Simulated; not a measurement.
# Photoelastic constants of zinc-blende GaN from strained cells, and the birefringence of a stressed (001) film

Unstrained zinc-blende GaN is cubic, so it has one refractive index for every polarisation. A film under in-plane stress loses this property, and a waveguide made in it delays one polarisation against the other. The designer needs the photoelastic constants to know by how much. They are obtained here from the computed dielectric tensors of strained cells, applied to a film under stress, and tested on a cell under uniaxial stress along [001]. The first attempt contains an error, which is found and corrected further on.

## From strain to index

Let B be the inverse of the optical dielectric tensor. To first order in strain its change is linear, and cubic symmetry leaves three constants:

ΔB₁ = p₁₁ε₁ + p₁₂(ε₂ + ε₃)

ΔB₄ = p₄₄ε₄, with ε₄ = 2ε_yz

The other components follow by exchanging axes.

In a (001) layer the two in-plane strains equal ε∥ and the strain along the normal is ε⊥. Hence

ΔB⊥ = p₁₁ε⊥ + 2p₁₂ε∥

ΔB∥ = p₁₂ε⊥ + (p₁₁ + p₁₂)ε∥

Subtracting the second from the first gives

ΔB⊥ − ΔB∥ = (p₁₁ − p₁₂)(ε⊥ − ε∥)

For a (111) layer, take the unit normal u = (1, 1, 1)/√3. The strain is

ε_ij = ε∥δ_ij + (ε⊥ − ε∥)u_i u_j

Each product u_i u_j is 1/3, so ε₄ = 2(ε⊥ − ε∥)/3. The tensor ΔB then has equal diagonal elements a and equal off-diagonal elements b = 2p₄₄(ε⊥ − ε∥)/3. Along u the sum over elements is (3a + 6b)/3 = a + 2b. Across it, along (1, −1, 0)/√2, the sum is (2a − 2b)/2 = a − b. The difference is 3b:

ΔB⊥ − ΔB∥ = 2p₄₄(ε⊥ − ε∥)

For light polarised along a principal axis B = 1/n², so a small change obeys ΔB = −2Δn/n³. With δ = ε⊥ − ε∥, the birefringence of a (001) film is

Δn = n⊥ − n∥ = −½n³(p₁₁ − p₁₂)δ

## The computed cells

| quantity | symbol | value | unit | origin |
| --- | --- | --- | --- | --- |
| optical permittivity at rest | ε_∞ | 5.7577 | – | computed [1] |
| imposed strain along [001] | ε | −1 | % | imposed in the run |
| strain across the axis | ε_t | 0.3580 | % | computed [2] |
| in-plane stress of a (001) film, tension positive | σ_c | 0.2 | GPa | chosen condition |

[1] Computed: unnamed code, plane waves and PAW, LDA, linear response at the zone centre, on cells relaxed at the same level.

[2] Computed: unnamed code, plane waves and PAW, LDA, atoms relaxed at each strain.

The starting structure came from the Materials Project and was relaxed at the level named.

Rows under biaxial strain in the (001) plane: ε∞ along and across [001], and their inverses (computed: unnamed code, plane waves and PAW, LDA, linear response at the zone centre, on cells relaxed at the same level):

| ε∥ (%) | ε⊥ (%) | σ (GPa, tension +) | ε∞ along | ε∞ across | 1/ε∞ along | 1/ε∞ across |
| --- | --- | --- | --- | --- | --- | --- |
| −1.000 | 1.084 | −2.835 | 5.7422 | 5.6996 | 0.174149 | 0.175451 |
| 1.000 | −1.111 | 2.646 | 5.7852 | 5.8223 | 0.172855 | 0.171753 |

Rows under biaxial strain in the (111) plane: ε∞ along and across [111], and their inverses (computed: unnamed code, plane waves and PAW, LDA, linear response at the zone centre, on cells relaxed at the same level):

| ε∥ (%) | ε⊥ (%) | σ (GPa, tension +) | ε∞ along | ε∞ across | 1/ε∞ along | 1/ε∞ across |
| --- | --- | --- | --- | --- | --- | --- |
| −1.000 | 0.462 | −4.856 | 5.7518 | 5.6492 | 0.173859 | 0.177016 |
| 1.000 | −0.446 | 4.521 | 5.7703 | 5.8864 | 0.173301 | 0.169883 |

The constants are taken from differences between rows of opposite strain. Terms even in the strain then cancel, apart from a small remainder because the two values of ε⊥ are not exactly opposite.

## The three constants

From the (001) rows, with percentages converted to fractions:

Δε⊥ = (−1.111 − 1.084)/100 = −0.02195

Δε∥ = [1.000 − (−1.000)]/100 = 0.02000

ΔB⊥ = 0.172855 − 0.174149 = −0.00129

ΔB∥ = 0.171753 − 0.175451 = −0.00370

The difference equation gives

p₁₁ − p₁₂ = [−0.00129 − (−0.00370)]/(−0.02195 − 0.02000) = −0.0574

Putting p₁₁ = p₁₂ − 0.0574 into the equation for ΔB⊥ gives

p₁₂ = [−0.00129 − (−0.0574) × (−0.02195)]/(−0.02195 + 2 × 0.02000) = −0.00255/0.01805 = −0.141

p₁₁ = −0.0574 − 0.141 = −0.198

From the (111) rows, with strains in per cent:

ε⊥ − ε∥ between rows: (−0.446 − 0.462) − 2.000 = −2.908

p₄₄ = 100 × [(0.173301 − 0.173859) − (0.169883 − 0.177016)]/[2 × (−2.908)] = −0.113

## A film under 0.2 GPa tension

The (001) rows also give the strain difference per unit stress, which is scaled linearly to the film:

δ = (−0.02195 − 0.02000)/[2.646 − (−2.835)] × 0.2 = −0.00153

The birefringence follows with the optical constant 5.7577:

Δn = −½ × 5.7577³ × (−0.0574) × (−0.00153) = −0.00838

## The rows object

The index difference can also be read directly from the (001) row under tension, as the difference of the roots of ε∞:

√5.7852 − √5.8223 ≈ −0.0077

That row carries 2.646 GPa, about thirteen times the film stress, yet its index difference is smaller than the one just found. Scaled down to 0.2 GPa, it gives only about −0.0006.

The fault is in the cube. The formula asks for n³, but 5.7577 is ε∞, which is n². Since n = √ε∞, the factor is ε∞^(3/2), and the first attempt was too large by that same factor, about 14. The photoelastic constants and δ are unaffected. The corrected step is

Δn = −½ × 5.7577^(3/2) × (−0.0574) × (−0.00153) = −6.07×10⁻⁴

This agrees with the direct reading. The negative sign means that the film, stretched in its plane, has the higher index for light polarised in the plane.

## Uniaxial stress along [001]

In the test cell the strain is −1 % along the axis and 0.3580 % across it. In per cent, the changes of B are

along: (−0.198) × (−1.000) + 2 × (−0.141) × 0.3580 = 0.09704

across: (−0.141) × (−1.000) + (−0.198 − 0.141) × 0.3580 = 0.01964

Inverting B gives the changes of ε∞:

along: 1/(1/5.7577 + 0.09704/100) − 5.7577 = −0.0320

across: 1/(1/5.7577 + 0.01964/100) − 5.7577 = −0.00650

| quantity | model | reference value | unit | model less reference |
| --- | --- | --- | --- | --- |
| change of ε∞ along the axis | −0.0320 | −0.0300 (a) | – | −0.0020 |
| change of ε∞ across the axis | −0.00650 | −0.00510 (a) | – | −0.00140 |

(a) Full calculation of the withheld runs, as in [1].

The reference is a computed cell at the same LDA level, so it tests the tensor form and linearity, not LDA against experiment. Both predicted falls are too large, by about 7 % along the axis and by over a quarter across it. The second relative miss is large because two terms, 0.1410 and −0.1214, nearly cancel. Rounding accounts for only a few 10⁻⁴.

The (001) rows suggest a more likely cause. Along the normal of the (001) layer, ε∞ rises by about 0.028 in tension but falls by only about 0.016 in compression, which leaves an even part of about +0.006. Across the normal the even part is about +0.003. The linear constants omit it, while the test cell, strained with one sign only, contains it. If it grows as the square of the difference between the axial and transverse strains, it shrinks to about 0.4 of these values in the test cell, or roughly 0.002 and 0.001. Sign and size both fit the misses. This scaling is argued, not shown. A small offset in the ε∞ of the unstrained cell could add to the misses, but it cannot be the whole even part, since it would be equal in both directions. Runs at larger strains, not used here, could separate the two, since an offset would not grow with strain.

Birefringence depends on the difference between the two directions, where most of the miss drops out: the change along the axis less that across it, still in ε∞, is about −0.026 predicted against about −0.025 computed. The test does not involve p₄₄.

## Use in a waveguide

Light travelling along the film normal sees no birefringence, because both its polarisations lie in the plane. Light travelling in the plane does. Over 1 mm, the film stress delays the in-plane polarisation by about 0.61 µm of optical path against the other, roughly 0.4 of a wave at a wavelength of 1.5 µm. The guide's own shape adds a further index difference, which must be calculated separately.

For deciding whether film stress matters in such a guide, an error of a third is harmless. A polarisation converter that must hold its delay to a few hundredths of a wave needs Δn to better than about 10 %, and this calculation does not assure that. LDA's small gap makes ε∞ too large; an excess of 10 % would raise the factor ε∞^(3/2) by about 15 %, and the error of p₁₁ − p₁₂, whose sign is not known here, could add to this or offset it. The stress must also be known, since Δn is proportional to it. For such a device, the delay should be measured on one film of known stress and then scaled with stress and length.

The constants hold for light well below the band gap. Near the gap they vary strongly with wavelength and can even change sign, so they should not be carried to blue or ultraviolet devices. Nor do they apply to the more common wurtzite GaN, which is birefringent without stress.

Measured cost of this study's runs, whether or not they are used above (LDA, GaN, 2 atoms, cutoff 420 eV), on shared hosts:

| run | k-mesh | hardware | runs | wall time |
| --- | --- | --- | --- | --- |
| cell relaxation | 10×10×10 | 4 threads of Intel Xeon at 2.70GHz | 1 | 7.2 s |
| cell relaxation | 12×12×12 | 4 threads of Intel Xeon at 2.70GHz | 17 | 2.4 to 18 s each |
| DFPT phonons | 12×12×12 | 4 threads of Intel Xeon at 2.70GHz | 17 | 28 to 87 s each |
| cell relaxation | 10×10×10 | 4 threads of Arm Neoverse V1 | 1 | 4.2 s |
| cell relaxation | 12×12×12 | 4 threads of Arm Neoverse V1 | 17 | 1.7 to 21 s each |
| DFPT phonons | 12×12×12 | 4 threads of Arm Neoverse V1 | 17 | 17 to 76 s each |
